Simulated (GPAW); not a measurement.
## Core-hole calculation of the Li K edge in LiMoO2 (R-3m)

What does one-electron theory with a core hole give for the Li K edge of LiMoO2 (R-3m)?

Method: X-ray absorption from dipole matrix elements to empty bands, plane-wave PAW LDA, in GPAW 26.7.0.

## Step 1: Set-up

Symmetry: R-3m, No. 166, trigonal system. Conventional cell: a = 2.769 Å, b = 2.769 Å, c = 16.050 Å, α = 90.00°, β = 90.00°, γ = 120.00°. Mo has 6 O at 2.12 Å nearest. O has 3 Li at 2.05 Å and 3 Mo at 2.12 Å nearest. Nearest to Li lie 6 O at 2.05 Å. Farther neighbours and most contacts between anions are not listed.

Structure file:

```
Mo O Li
1.0
     1.38464    0.79942    5.34983
    -1.38464    0.79942    5.34983
     0.00000   -1.59884    5.34983
Mo O Li
1 2 1
Cartesian
  0.0000 0.0000 0.0000
  0.0000 0.0000 12.0950
  0.0000 0.0000 3.9545
  0.0000 0.0000 8.0248
```

## Step 2: The field without a hole

The ground state comes first: it tells whether the system has a gap, which decides how the excited electron is treated.

scf.py reads:

```python
import numpy as np
from ase import Atoms
from ase.parallel import parprint, paropen
from gpaw import GPAW, PW, FermiDirac, Mixer, MixerDif, setup_paths
from gpaw.test import gen
setup_paths.insert(0, '.')
gen('Li', name='nch1s', xcname='LDA', corehole=(1, 0, 0), write_xml=True)
from gpaw.mpi import world
world.barrier()

atoms = Atoms('MoO2Li',
    cell=[[1.38463508, 0.79941944, 5.34983415],
     [-1.38463508, 0.79941944, 5.34983415],
     [0, -1.59883887, 5.34983415]],
    scaled_positions=[[0, 0, 0],
     [0.75360679, 0.75360679, 0.75360679],
     [0.24639321, 0.24639321, 0.24639321],
     [0.5, 0.5, 0.5]],
    pbc=True)
atoms.calc = calc = GPAW(legacy_gpaw=True, mode=PW(500), xc='LDA', setups={3: 'nch1s'},
    kpts={'size': (10, 10, 10), 'gamma': True}, occupations=FermiDirac(0.05),
    charge=0, mixer=Mixer(0.1, 5, 50), maxiter=150,
    convergence={'density': 0.0001}, txt='scf.txt')
energy = atoms.get_potential_energy() + calc.get_reference_energy()
ef = calc.get_fermi_level()
out = dict(energy=energy, fermi=ef, forces=atoms.get_forces().tolist())
parprint(f'all-electron energy {energy:.4f} eV, Fermi level {ef:.4f} eV')
ev = np.array([[calc.get_eigenvalues(k, s) for k in range(len(calc.get_ibz_k_points()))] for s in range(calc.get_number_of_spins())])
out['homo'], out['lumo'], out['counts'] = ev[ev < ef].max(), ev[ev > ef].min(), sorted(set((ev < ef).sum((0, 2)).tolist()))
out['filled'] = (ev[:, 0] < ef).sum(1).tolist()
import json
with paropen('out.json', 'w') as f:
    json.dump(out, f)
```

Run with:

```
$ OMP_NUM_THREADS=1 mpirun -n 4 gpaw python scf.py
```

Numbers of over 12 decimals in the logs are rounded to 6 here.

The log of the run:

```text
Input parameters:
  convergence: {density: 0.0001}
  kpts: {gamma: True,
         size: (10, 10, 10)}
  maxiter: 150
  mixer: {backend: pulay,
          beta: 0.1,
          method: separate,
          nmaxold: 5,
          weight: 50}
  mode: {ecut: 500.0,
         name: pw}
  occupations: {fixmagmom: False,
                name: fermi-dirac,
                width: 0.05}
  setups: {3: nch1s}

Initialize ...

[... PAW data sets ...]

Reference energy: -114275.237979  # eV

Spin-paired calculation

[... convergence settings ...]
Symmetries present (total): 4
  [... symmetry matrices ...]

1000 k-points: 10 x 10 x 10 Monkhorst-Pack grid + [1/20,1/20,1/20]
282 k-points in the irreducible part of the Brillouin zone
       k-points in crystal coordinates                weights
   0:     0.00000000    0.00000000    0.00000000          1/1000
   1:     0.00000000    0.00000000    0.10000000          2/1000
   2:     0.00000000    0.00000000    0.20000000          2/1000
   3:     0.00000000    0.00000000    0.30000000          2/1000
   4:     0.00000000    0.00000000    0.40000000          2/1000
   5:     0.00000000    0.00000000    0.50000000          1/1000
   6:     0.10000000   -0.10000000    0.00000000          2/1000
   7:     0.10000000   -0.10000000    0.10000000          4/1000
   8:     0.10000000   -0.10000000    0.20000000          4/1000
   9:     0.10000000   -0.10000000    0.30000000          4/1000
          ...
 281:     0.50000000    0.50000000    0.50000000          1/1000

Wave functions: Plane wave expansion
  Cutoff energy: 500.000 eV
  Number of coefficients (min, max): 872, 913
  Pulay-stress correction: 0.000000 eV/Ang^3 (de/decut=0.000000)
  Using FFTW library
  Wavefunction extrapolation:
    Improved wavefunction reuse through dual PAW basis

Occupation numbers: Fermi-Dirac:
  width: 0.0500  # eV

Eigensolver
   Davidson(niter=2)

Densities:
  Coarse grid: 30*30*30 grid
  Fine grid: 60*60*60 grid
  Total Charge: 0.000000

Density mixing:
  Method: separate
  Backend: pulay
  Linear mixing parameter: 0.1
  old densities: 5
  Width of damping distribution: 1.1
  Damping of long wavelength oscillations: 50

[... Hamiltonian set-up ...]
Number of atoms: 4
Number of atomic orbitals: 25
Number of bands in calculation: 21
Number of valence electrons: 27
Bands to converge: occupied

... initialized

Initializing position-dependent things.

Density initialized from atomic densities
Creating initial wave functions:
  21 bands from LCAO basis set

       O

       Li

       O

       Mo

Atomic positions and initial magnetic moments

Positions:
   0 Mo     0.000000    0.000000    0.000000    ( 0.0000,  0.0000,  0.0000)
   1 O     -0.000000    0.000000   12.095014    ( 0.0000,  0.0000,  0.0000)
   2 O      0.000000    0.000000    3.954488    ( 0.0000,  0.0000,  0.0000)
   3 Li     0.000000    0.000000    8.024751    ( 0.0000,  0.0000,  0.0000)

Unit cell:
           periodic     x           y           z      points  spacing
  1. axis:    yes    1.384635    0.799419    5.349834    30     0.0791
  2. axis:    yes   -1.384635    0.799419    5.349834    30     0.0791
  3. axis:    yes    0.000000   -1.598839    5.349834    30     0.0791

  Lengths:   5.583638   5.583638   5.583638
  Angles:   28.716119  28.716119  28.716119

Effective grid spacing dv^(1/3) = 0.1096

iter:   1   -38.740126
iter:   2   -35.810199   -0.87  -1.02
iter:   3   -33.832394   -0.47  -1.15
iter:   4   -33.929239   -2.01  -1.48
iter:   5   -33.719801   -1.46  -1.44
iter:   6   -33.705357   -3.09  -2.14
iter:   7   -33.688261   -2.58  -2.27
iter:   8   -33.686039   -4.04  -2.76
iter:   9   -33.686059c  -5.41  -3.18
iter:  10   -33.686017c  -5.40  -3.41
iter:  11   -33.686018c  -6.60  -4.09c
iter:  12   -33.686017c  -7.72c -4.17c

Converged after 12 iterations.

Dipole moment: (-0.000000, 0.000000, -0.000000) |e|*Ang

Energy contributions relative to reference atoms: (reference = -114275.237979)

Kinetic:         +1.760924
Potential:       -6.698469
External:        +0.000000
XC:             -28.406399
Entropy (-ST):   -0.011183
Local:           -0.336481
SIC:             +0.000000
--------------------------
Free energy:    -33.691609
Extrapolated:   -33.686017

Showing only first 2 kpts
 Kpt  Band  Eigenvalues  Occupancy
  0    11      6.64737    2.00000
  0    12      7.70966    2.00000
  0    13      8.99756    1.99999
  0    14      8.99791    1.99999

  1    11      6.42103    2.00000
  1    12      7.83611    2.00000
  1    13      8.89481    2.00000
  1    14      9.27769    1.99855

Fermi level: 9.63901

No gap
No difference between direct/indirect transitions

Forces in eV/Ang:
  0 Mo    0.00000    0.00000    0.00000
  1 O     0.00000    0.00002   -0.66259
  2 O     0.00000   -0.00002    0.66259
  3 Li    0.00000    0.00000    0.00000
Scalar-relativistic atomic LDA calculation for Li (Lithium, Z=3)
Core hole in 1s state (1s occupation: 2.0)
300 radial gridpoints.
|------------------------------------------------|
|------------------------------------------------|
[... the atom generator's iteration count ...]

Energy contributions:
-------------------------
Kinetic:       +7.239206
XC:            -1.652020
Potential:    -12.922674
-------------------------
Total:         -7.335488

state      eigenvalue         ekin         rmax
-----------------------------------------------
1s^2.0 :    -1.878344     3.502985        0.365
2s^1.0 :    -0.105610     0.233235        3.124
2p^0.0 :    -0.041382     0.137004        3.898
-----------------------------------------------
(units: Bohr and Hartree)

Generating PAW setup
Kinetic energy of the core from tauc = 7.006868
Cutoffs:
rc(s)=2.000
rc(p)=2.000
rc(d)=2.000
rc(vbar)=1.800
rc(comp)=2.000
rc(nct)=2.000

Kinetic energy of the core states: 7.005971
Charge: 0.0
Core electrons: 2.0
Valence electrons: 1.0
Pseudo-core charge: 0.168869
Shape function alpha=2.500
Pseudo-electron charge 1.164086
state    eigenvalue         norm
--------------------------------
2s(1) :    -0.105610     0.995217
*s    :     0.894390
2p(0) :    -0.041382     0.995581
*p    :     0.958618
*d    :     0.000000
--------------------------------

Diagonalizing with gridspacing h=0.050

state   all-electron     PAW
-------------------------------
2s:      -0.105610    -0.105589
2p:      -0.041382    -0.041286
*d:                    0.026692
*f:                    0.061621
-------------------------------
all-electron energy -114308.9240 eV, Fermi level 9.6390 eV
```

Wall time 62 s (4 MPI ranks of Arm Neoverse V2, shared host); peak memory 0.26 GiB.

The mesh shows no gap, so the system is treated as a metal and the core electron is put at the Fermi level (neutral cell).

## Step 3: Spectrum without a core hole, Li atom 4

This cheap baseline ignores the attraction of the hole: it shows the absorber's empty states as they are in the ground state. The data set with a hole of occupation 0 only carries the core orbital.

The absorber has 6 O at 2.05 Å (octahedral, site symmetry -3m).

xas.py reads:

```python
import numpy as np
from ase import Atoms
from ase.parallel import parprint, paropen
from gpaw import GPAW, PW, FermiDirac, Mixer, MixerDif, setup_paths
from gpaw.test import gen
setup_paths.insert(0, '.')
gen('Li', name='nch1s', xcname='LDA', corehole=(1, 0, 0), write_xml=True)
from gpaw.mpi import world
world.barrier()

atoms = Atoms('MoO2Li',
    cell=[[1.38463508, 0.79941944, 5.34983415],
     [-1.38463508, 0.79941944, 5.34983415],
     [0, -1.59883887, 5.34983415]],
    scaled_positions=[[0, 0, 0],
     [0.75360679, 0.75360679, 0.75360679],
     [0.24639321, 0.24639321, 0.24639321],
     [0.5, 0.5, 0.5]],
    pbc=True)
atoms.calc = calc = GPAW(legacy_gpaw=True, mode=PW(500), xc='LDA', setups={3: 'nch1s'},
    kpts={'size': (14, 14, 14), 'gamma': True}, occupations=FermiDirac(0.1),
    charge=0, mixer=Mixer(0.1, 5, 50), maxiter=150,
    convergence={'density': 0.0001}, txt='scf.txt')
energy = atoms.get_potential_energy() + calc.get_reference_energy()
ef = calc.get_fermi_level()
out = dict(energy=energy, fermi=ef, forces=atoms.get_forces().tolist())
parprint(f'all-electron energy {energy:.4f} eV, Fermi level {ef:.4f} eV')
ev = np.array([[calc.get_eigenvalues(k, s) for k in range(len(calc.get_ibz_k_points()))] for s in range(calc.get_number_of_spins())])
out['homo'], out['lumo'], out['counts'] = ev[ev < ef].max(), ev[ev > ef].min(), sorted(set((ev < ef).sum((0, 2)).tolist()))
out['filled'] = (ev[:, 0] < ef).sum(1).tolist()

from ase.units import Ha
from gpaw.xas import dipole_matrix_elements
nb = int(calc.get_number_of_electrons() / 2) + 30
top = nb
nscf = calc.fixed_density(kpts={'size': (13, 13, 13), 'gamma': True},
    convergence={'eigenstates': 1.0}, txt='nscf.txt')
nscf.diagonalize_full_hamiltonian(nbands=nb)
cell = atoms.cell.array
ops = [cell.T @ U.T @ np.linalg.inv(cell.T) for U in nscf.wfs.kd.symmetry.op_scc]
E = np.arange(-25, 34, 0.1)
fwhm = np.interp(E, [4, 25], [0.9, 3.5])
Y, X, zero, highest = 0, 0, 1e9, 1e9
for spin in range(nscf.get_number_of_spins()):
    wfs = nscf.wfs
    A = dipole_matrix_elements(wfs.setups[3])
    eps = np.zeros((wfs.kd.nibzkpts, nb))
    d = np.zeros((3, A.shape[1], wfs.kd.nibzkpts, nb), complex)
    for kpt in wfs.kpt_u:
        if kpt.s == spin and 3 in kpt.P_ani:
            eps[kpt.k] = kpt.eps_n * Ha
            d[:, :, kpt.k] = (kpt.weight * wfs.nspins / 2) ** 0.5 * np.inner(A, kpt.P_ani[3])
    world.sum(eps)
    world.sum(d)
    T = np.einsum('amkn,bmkn->abkn', d, d.conj()).real
    T = sum(np.einsum('ai,ijkn,bj->abkn', R, T, R) for R in ops) / len(ops)
    empty = eps > ef
    zero, highest = min(zero, eps[empty].min()), min(highest, eps[:, top - 1].min())
    lines = [(eps, T, empty)] if spin == 0 else lines + [(eps, T, empty)]
for eps, T, empty in lines:
    f = np.einsum('aakn->akn', T).reshape(3, -1)
    x = eps.ravel() - zero
    w = np.interp(x, E, fwhm) / 2.35482
    g = np.exp(-0.5 * ((E[:, None] - x) / w) ** 2) / (w * (2 * np.pi) ** 0.5)
    Y = Y + (f * empty.ravel()) @ g.T
    X = X + (f * ~empty.ravel()) @ g.T
out.update(E=E.round(2).tolist(), xas=Y.tolist(), xes=X.tolist(), zero=zero, valid=highest - zero, nk=len(eps), nb=nb)
for i in range(0, len(E), 10):
    parprint(f'{E[i]:7.2f}', *(f'{v:10.3e}' for v in Y[:, i]))
import json
with paropen('out.json', 'w') as f:
    json.dump(out, f)
```

Run with:

```
$ OMP_NUM_THREADS=1 mpirun -n 4 gpaw python xas.py
```

The log of the run:

```text
Input parameters:
  convergence: {density: 0.0001}
  kpts: {gamma: True,
         size: (14, 14, 14)}
  maxiter: 150
  mixer: {backend: pulay,
          beta: 0.1,
          method: separate,
          nmaxold: 5,
          weight: 50}
  mode: {ecut: 500.0,
         name: pw}
  occupations: {fixmagmom: False,
                name: fermi-dirac,
                width: 0.1}
  setups: {3: nch1s}

Initialize ...

[...]
*p    :     0.958618
*d    :     0.000000
--------------------------------

Diagonalizing with gridspacing h=0.050

state   all-electron     PAW
-------------------------------
2s:      -0.105610    -0.105589
2p:      -0.041382    -0.041286
*d:                    0.026692
*f:                    0.061621
-------------------------------
all-electron energy -114308.9279 eV, Fermi level 9.5342 eV
[...]
32.00  2.204e-03  2.204e-03  1.297e-03
  33.00  2.094e-03  2.094e-03  1.144e-03
[key lines of the parts left out:]
Converged after 12 iterations.
Dipole moment: (-0.000000, 0.000000, -0.000000) |e|*Ang
Free energy:    -33.708130
Fermi level: 9.53425
```

It took 8.2 min on 4 MPI ranks; peak memory 0.7 GiB; 33 min of CPU time.

The Li K spectrum, Li atom 4, no core hole (energy from the lowest empty level; intensity scaled to a mean of 1 over the first 20 eV; polarised curves are means over the symmetry-equivalent atoms):

| E (eV) | isotropic | ε ⊥ c | ε ∥ c |
| --- | --- | --- | --- |
| -2.00 | 0.00 | 0.00 | 0.00 |
| -1.25 | 0.00 | 0.00 | 0.00 |
| -0.50 | 0.00 | 0.00 | 0.00 |
| 0.25 | 0.03 | 0.03 | 0.03 |
| 1.00 | 0.03 | 0.03 | 0.03 |
| 1.75 | 0.03 | 0.03 | 0.04 |
| 2.50 | 0.18 | 0.15 | 0.25 |
| 3.25 | 0.46 | 0.49 | 0.40 |
| 4.00 | 0.18 | 0.20 | 0.13 |
| 4.75 | 0.04 | 0.02 | 0.08 |
| 5.50 | 0.10 | 0.09 | 0.11 |
| 6.25 | 0.25 | 0.32 | 0.12 |
| 7.00 | 0.33 | 0.42 | 0.14 |
| 7.75 | 0.36 | 0.45 | 0.19 |
| 8.50 | 0.65 | 0.85 | 0.26 |
| 9.25 | 1.24 | 1.67 | 0.37 |
| 10.00 | 1.52 | 1.94 | 0.68 |
| 10.75 | 1.51 | 1.53 | 1.49 |
| 11.50 | 1.62 | 1.06 | 2.72 |
| 12.25 | 1.89 | 0.86 | 3.94 |
| 13.00 | 2.09 | 1.06 | 4.15 |
| 13.75 | 2.05 | 1.60 | 2.93 |
| 14.50 | 2.15 | 2.43 | 1.57 |
| 15.25 | 2.42 | 3.13 | 0.99 |
| 16.00 | 2.34 | 3.04 | 0.94 |
| 16.75 | 1.80 | 2.22 | 0.95 |
| 17.50 | 1.20 | 1.38 | 0.84 |
| 18.25 | 0.85 | 0.92 | 0.70 |
| 19.00 | 0.71 | 0.74 | 0.65 |
| 19.75 | 0.68 | 0.64 | 0.75 |
| 20.50 | 0.68 | 0.57 | 0.88 |
| 21.25 | 0.66 | 0.52 | 0.94 |
| 22.00 | 0.62 | 0.48 | 0.90 |
| 22.75 | 0.55 | 0.43 | 0.79 |
| 23.50 | 0.49 | 0.39 | 0.69 |
| 24.25 | 0.44 | 0.34 | 0.62 |
| 25.00 | 0.40 | 0.31 | 0.59 |
| 25.75 | 0.39 | 0.31 | 0.55 |
| 26.50 | 0.39 | 0.33 | 0.50 |
| 27.25 | 0.40 | 0.37 | 0.46 |
| 28.00 | 0.43 | 0.42 | 0.44 |
| 28.75 | 0.45 | 0.45 | 0.44 |
| 29.50 | 0.47 | 0.48 | 0.44 |
| 30.25 | 0.48 | 0.51 | 0.42 |
| 31.00 | 0.48 | 0.53 | 0.39 |
| 31.75 | 0.48 | 0.55 | 0.34 |

Main maxima below 24 eV (height): 3.3 eV (0.47), 13.1 eV (2.09) and 15.5 eV (2.45). A K edge sees empty p states on the absorber.

The same matrix elements for filled bands give the Li K emission of Li atom 4 (ground-state approximation; energy from the lowest empty level, largest value 1):

| E (eV) | emission |
| --- | --- |
| -24.00 | 0.00 |
| -23.25 | 0.00 |
| -22.50 | 0.00 |
| -21.75 | 0.00 |
| -21.00 | 0.00 |
| -20.25 | 0.02 |
| -19.50 | 0.22 |
| -18.75 | 0.28 |
| -18.00 | 0.03 |
| -17.25 | 0.00 |
| -16.50 | 0.00 |
| -15.75 | 0.00 |
| -15.00 | 0.00 |
| -14.25 | 0.00 |
| -13.50 | 0.00 |
| -12.75 | 0.00 |
| -12.00 | 0.00 |
| -11.25 | 0.00 |
| -10.50 | 0.00 |
| -9.75 | 0.00 |
| -9.00 | 0.00 |
| -8.25 | 0.14 |
| -7.50 | 0.64 |
| -6.75 | 0.99 |
| -6.00 | 0.89 |
| -5.25 | 0.58 |
| -4.50 | 0.52 |
| -3.75 | 0.23 |
| -3.00 | 0.06 |
| -2.25 | 0.07 |
| -1.50 | 0.09 |
| -0.75 | 0.09 |
| 0.00 | 0.04 |
| 0.75 | 0.00 |
| 1.50 | 0.00 |
| 2.25 | 0.00 |
| 3.00 | 0.00 |

Emission maxima: -19.0 eV (0.33) and -6.6 eV (1.00).

## Step 4: Reference energy of the supercell

The photon energy needs a difference of total energies, so the cell and mesh of the coming hole run are first run without a hole.

Edit scf.py of step 2 so:

```diff
@@ -10,13 +10,37 @@
 
-atoms = Atoms('MoO2Li',
-    cell=[[1.38463508, 0.79941944, 5.34983415],
-     [-1.38463508, 0.79941944, 5.34983415],
-     [0, -1.59883887, 5.34983415]],
+atoms = Atoms('Mo7O14Li7',
+    cell=[[4.15390524, -0.79941944, -5.34983415],
+     [-2.76927016, -3.19767774, -5.34983415],
+     [-1.38463508, 3.99709718, -5.34983415]],
     scaled_positions=[[0, 0, 0],
+     [0.14285714, 0.57142857, 0.28571429],
+     [0.57142857, 0.28571429, 0.14285714],
+     [0.28571429, 0.14285714, 0.57142857],
+     [0.71428571, 0.85714286, 0.42857143],
+     [0.42857143, 0.71428571, 0.85714286],
+     [0.85714286, 0.42857143, 0.71428571],
+     [0.24639321, 0.24639321, 0.24639321],
+     [0.38925035, 0.81782178, 0.5321075],
+     [0.81782178, 0.5321075, 0.38925035],
+     [0.5321075, 0.38925035, 0.81782178],
+     [0.96067892, 0.10353607, 0.67496464],
+     [0.67496464, 0.96067892, 0.10353607],
+     [0.10353607, 0.67496464, 0.96067892],
      [0.75360679, 0.75360679, 0.75360679],
-     [0.24639321, 0.24639321, 0.24639321],
-     [0.5, 0.5, 0.5]],
+     [0.89646393, 0.32503536, 0.03932108],
+     [0.32503536, 0.03932108, 0.89646393],
+     [0.03932108, 0.89646393, 0.32503536],
+     [0.4678925, 0.61074965, 0.18217822],
+     [0.18217822, 0.4678925, 0.61074965],
+     [0.61074965, 0.18217822, 0.4678925],
+     [0.5, 0.5, 0.5],
+     [0.64285714, 0.07142857, 0.78571429],
+     [0.07142857, 0.78571429, 0.64285714],
+     [0.78571429, 0.64285714, 0.07142857],
+     [0.21428571, 0.35714286, 0.92857143],
+     [0.92857143, 0.21428571, 0.35714286],
+     [0.35714286, 0.92857143, 0.21428571]],
     pbc=True)
-atoms.calc = calc = GPAW(legacy_gpaw=True, mode=PW(500), xc='LDA', setups={3: 'nch1s'},
-    kpts={'size': (10, 10, 10), 'gamma': True}, occupations=FermiDirac(0.05),
+atoms.calc = calc = GPAW(legacy_gpaw=True, mode=PW(500), xc='LDA', setups={21: 'nch1s'},
+    kpts={'size': (4, 4, 4), 'gamma': True}, occupations=FermiDirac(0.1),
     charge=0, mixer=Mixer(0.1, 5, 50), maxiter=150,
```

Run with:

```
$ OMP_NUM_THREADS=1 mpirun -n 4 gpaw python scf.py
```

The log of the run:

```text
Input parameters:
  convergence: {density: 0.0001}
  kpts: {gamma: True,
         size: (4, 4, 4)}
  maxiter: 150
  mixer: {backend: pulay,
          beta: 0.1,
          method: separate,
          nmaxold: 5,
          weight: 50}
  mode: {ecut: 500.0,
         name: pw}
  occupations: {fixmagmom: False,
                name: fermi-dirac,
                width: 0.1}
  setups: {21: nch1s}

Initialize ...

[...]
2s(1) :    -0.105610     0.995217
*s    :     0.894390
2p(0) :    -0.041382     0.995581
*p    :     0.958618
*d    :     0.000000
--------------------------------

Diagonalizing with gridspacing h=0.050

state   all-electron     PAW
-------------------------------
2s:      -0.105610    -0.105589
2p:      -0.041382    -0.041286
*d:                    0.026692
*f:                    0.061621
-------------------------------
all-electron energy -800162.1195 eV, Fermi level 9.5881 eV
[key lines of the parts left out:]
Converged after 21 iterations.
Dipole moment: (-0.000000, -0.000000, 0.000000) |e|*Ang
Free energy:   -235.551682
Fermi level: 9.58806
```

Run time: 5.1 min. Hardware: 4 MPI ranks; peak memory 0.58 GiB; 20 min of CPU time.

Reference energy: -800162.120 eV with the cores included.

[end of part 1 of 3]

[Banner, clock and machine lines of the logs are left out without a mark of their own.]

[Logs are printed without paths, hosts, clocks, repeated set-up lines and the standing remarks that a program may print on its own settings, such as how far it seeks lower states.]

[Hosts, paths, dates, database ids (printed as entryN), source tags and the programs' standing remarks are cut or masked in the printed files.]

[Lists of maxima count a maximum above −3 eV only where it reaches 4 % of the highest in the window and stands out from its surroundings by 2 % of it (1.5 % where it reaches 55 %); shoulders and weaker maxima are passed over, and of the rest the first, up to two pre-edge ones and the few strongest are named.]
